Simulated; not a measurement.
# PdS2 (model structure) sheet: optical absorption, part 2 of 2

Wanted: the polarisability per area and the absorbance of a PdS2 (model structure) sheet. The structure is a model built here, which may or may not match a known phase.

DFT, PBE, plane-wave PAW, default files, scalar-relativistic, independent-particle optical response without local fields.

So far. Step 3 (Ground state and bands): There are states at the Fermi level within the smearing, so the occupations stay smeared and the carriers get a Drude term. The cell is left with forces up to 0.01 eV/Å after its relaxation.

## Step 4: Spectrum

With the density converged, the vertical transitions are summed over the zone.

This step: DFT, PBE, plane-wave PAW, default files, scalar-relativistic, independent-particle optical response without local fields.

The input, input.yaml:

```yaml
crystal:
  lattice:
    - [3.9056581459, 6.2e-09, 0.0]
    - [5.8584872135, 3.3823991821, 0.0]
    - [0.0, 0.0, 17.08]
  atoms:
    - { symbol: Pd, position: [0.0, 0.0, 0.5] }
    - { symbol: S, position: [0.0, 0.3333333333, 0.5609341307] }
    - { symbol: S, position: [0.0, 0.3333333333, 0.4390658693] }
kpoints:
  mp_grid: { grid: [18, 18, 1] }
scf:
  occupations: { method: fermi_dirac, width: 0.05 }
hamiltonian:
  xc: pbe
  pseudopotentials: { kind: paw }
output:
  optics:
    e_range: [0, 20]
    de: 0.05
    sigma: 0.15
    drude_damping: 0.05
    nscf_kmesh: { grid: [33, 33, 1] }
    bands: { spectra_wanted_up_to: 20 }
```

Run with:

```
$ dft run input.yaml --threads 4 --pin off --max-ram 8192MiB --backend cpu --events-out ev --progress --plain --runs-dir out
```

Numbers of over 12 decimals in the logs are rounded to 6 here.

The log of the run:

```text
[...]
Crystal: 3 atoms, lattice volume = 225.635 Å³
Basis set: ecut = 420 eV, 4485 PW (Γ)
Bands: 19, of which v1, the nominal top of the filled ones, is band 15 counted from 1 (14 counted from 0)
Symmetry: 12 space group operations
[...]
k-points: 37 of 324 (time reversal used)
[...]
SCF iter   1: F=—  HF=-8776.780151 eV  |F-HF|=—  |Δ(HF+E_count)|=         —  Δρ=5.43e-3  dr2=1.04e-1  ethr=1.77e-3  ⟨swp⟩=8.8  Hψ=4467  notcnv=0
[...]
SCF iter   9: F=-8776.771018 eV  HF=-8776.771018 eV  |F-HF|=1.82e-11  |Δ(HF+E_count)|=  4.11e-10  Δρ=1.72e-8  dr2=6.08e-13  ethr=1.00e-12  ⟨swp⟩=5.2  Hψ=2354  notcnv=0
SCF 1 converged in 9 iterations: F = -8776.771018 eV  dr2 = 6.08e-13
[...]
WARN: output.optics: on 2 of the rows wanted, those up to 20.000 eV, the energy-loss function is not bounded in the bands left out, and is left empty along some axis. In full: what the bands over the 98 summed would add to eps1, eps2 and the energy-loss function is held between a lower and an upper bound (6 Lanczos steps). eps1, eps2 and their loss function (loss_summed_bands) are given on every row as the summed ban [...]
SCF converged after 9 iterations
Free energy (F): -8776.771018 eV
[...]
Internal energy: -8776.764541 eV  (E = F + TS)
E sigma→0 (E₀):  -8776.767780 eV
Entropy (-TS):   -0.006477 eV (-2.159 meV/atom)
Fermi energy:    -0.609110 eV
[...]
--- Band table (eV; the first three rows and the last of 37) ---
  k-point 0: bands = [... 11 lower, -2.5918, -0.6280, -0.6280, -0.5965, -0.5965, 0.4949, 0.9234, 3.1443]
  k-point 1: bands = [... 11 lower, -2.6083, -0.7877, -0.6936, -0.6699, -0.5693, 0.5235, 1.1031, 3.1800]
  k-point 2: bands = [... 11 lower, -2.6608, -1.1422, -0.8769, -0.8660, -0.4928, 0.6069, 1.5145, 3.2860]
  k-point 36: bands = [... 11 lower, -3.5007, -3.2519, -3.1473, -2.5510, 0.0410, 1.7450, 5.2721, 5.4330]
```

It took 2.1 min on 4 threads of AMD EPYC 7R43, shared host; peak memory 2.6 GiB; 8.5 min of CPU time.

This step gave:

```
strongest absorbance peak                           : 9.216 eV
peak absorbance                                     : 15.15 %
bands summed                                        : 98
spectra valid up to                                 : 27.67 eV
program's estimate of the k-sum error in Im epsilon : 0.02 %
electrons in the f-sum                              : 18.52
```

The absorbance of the free sheet, E ∥ x or y has structure finer than the step of the table below, so its rows give means over 0.5 eV, whole bins alone (the curve runs from 0.3 to 20 eV). Peaks (eV: height): 2.30: 11.2, 5.80: 6.96, 6.55: 9.60, 9.20: 15.1, 11.35: 9.79, 12.45: 9.93, 13.15: 7.74.

Table of absorbance of the free sheet, E ∥ x or y by photon energy; means over each step:

```csv
photon energy (eV),"absorbance of the free sheet, E ∥ x or y (%)"
1.0,3.29
1.5,4.68
2.0,7.74
2.5,7.81
3.0,1.92
3.5,1.62
4.0,4.77
4.5,4.35
5.0,3.38
5.5,5.35
6.0,5.51
6.5,7.94
7.0,7.59
7.5,6.71
8.0,6.65
8.5,7.92
9.0,11.0
9.5,11.1
10.0,8.28
10.5,7.61
11.0,8.58
11.5,8.44
12.0,7.17
12.5,8.42
13.0,6.78
13.5,7.35
14.0,5.62
14.5,4.15
15.0,5.93
15.5,4.79
16.0,3.75
16.5,3.14
17.0,2.95
17.5,3.06
18.0,2.66
18.5,2.51
19.0,2.79
19.5,1.87
```

The Im polarisability per area, E ∥ x or y has structure finer than the step of the table below, so its rows give means over 0.5 eV, whole bins alone (the curve runs from 0.3 to 20 eV). Peaks (eV: height): 2.30: 8.67, 4.20: 2.72, 6.55: 2.55, 9.20: 3.06.

Im polarisability per area, E ∥ x or y against photon energy; means over each step:

```csv
photon energy (eV),"Im polarisability per area, E ∥ x or y (Å)"
1.0,5.40
1.5,5.13
2.0,6.57
2.5,5.53
3.0,1.05
3.5,0.733
4.0,1.96
4.5,1.61
5.0,1.10
5.5,1.61
6.0,1.54
6.5,2.09
7.0,1.85
7.5,1.51
8.0,1.40
8.5,1.59
9.0,2.17
9.5,2.10
10.0,1.42
10.5,1.23
11.0,1.34
11.5,1.27
12.0,1.01
12.5,1.16
13.0,0.881
13.5,0.926
14.0,0.673
14.5,0.469
15.0,0.661
15.5,0.512
16.0,0.383
16.5,0.309
17.0,0.281
17.5,0.284
18.0,0.239
18.5,0.219
19.0,0.238
19.5,0.154
```

Table of Re polarisability per area, E ∥ x or y by photon energy:

```csv
photon energy (eV),"Re polarisability per area, E ∥ x or y (Å)"
0.5,3.30
1.0,3.37
1.5,3.57
2.0,2.57
2.5,-3.95
3.0,-1.51
3.5,0.533
4.0,1.54
4.5,-0.198
5.0,0.794
5.5,1.10
6.0,0.223
6.5,1.13
7.0,-0.0290
7.5,0.206
8.0,0.255
8.5,0.361
9.0,0.934
9.5,-0.862
10.0,-0.558
10.5,-0.421
11.0,-0.420
11.5,-0.874
12.0,-0.405
12.5,-0.857
13.0,-0.516
13.5,-0.721
14.0,-0.934
14.5,-0.604
15.0,-0.600
15.5,-0.732
16.0,-0.685
16.5,-0.617
17.0,-0.543
17.5,-0.472
18.0,-0.502
18.5,-0.441
19.0,-0.468
19.5,-0.444
20.0,-0.376
```

## Step 5: Results

* gap on the path: 0 eV
* strongest absorbance peak: 9.22 eV
* peak absorbance: 15.1 %

At this level (PBE, independent particles) the PdS2 sheet is metallic or nearly so and absorbs 10.8 % of green light at normal incidence. In the base run the highest peak of the absorbance, the carriers’ rise at the lowest energies apart, is 15.1 % of normally incident light, at 9.22 eV (E ∥ x, up to 20 eV). The carriers' damping of 0.05 eV is typed, not computed; it shapes the response at the lowest energies. The run has no spin polarisation; magnetic order or correlation, untested here, could change the spectrum. In the base run the cell is 17.1 Å high, and the in-plane polarisability is (ε − 1) times that height over 4π; a run in another cell uses its own height. Bands touch or overlap by little at this level, so the carriers are few and their weight hangs on smearing, mesh and functional. The Fermi-Dirac width of 0.05 eV acts as an electron temperature of 580 K in the carriers' term. Besides steps told in other documents, this task had 1 step that ran out of time; those not told in a step above aren't shown.

[Logs are printed without paths, hosts, clocks, repeated set-up lines and the standing remarks that a program may print on its own settings, such as how far it seeks lower states.]

[Hosts, paths, dates, database ids (printed as entryN), source tags and the programs' standing remarks are cut or masked in the printed files.]
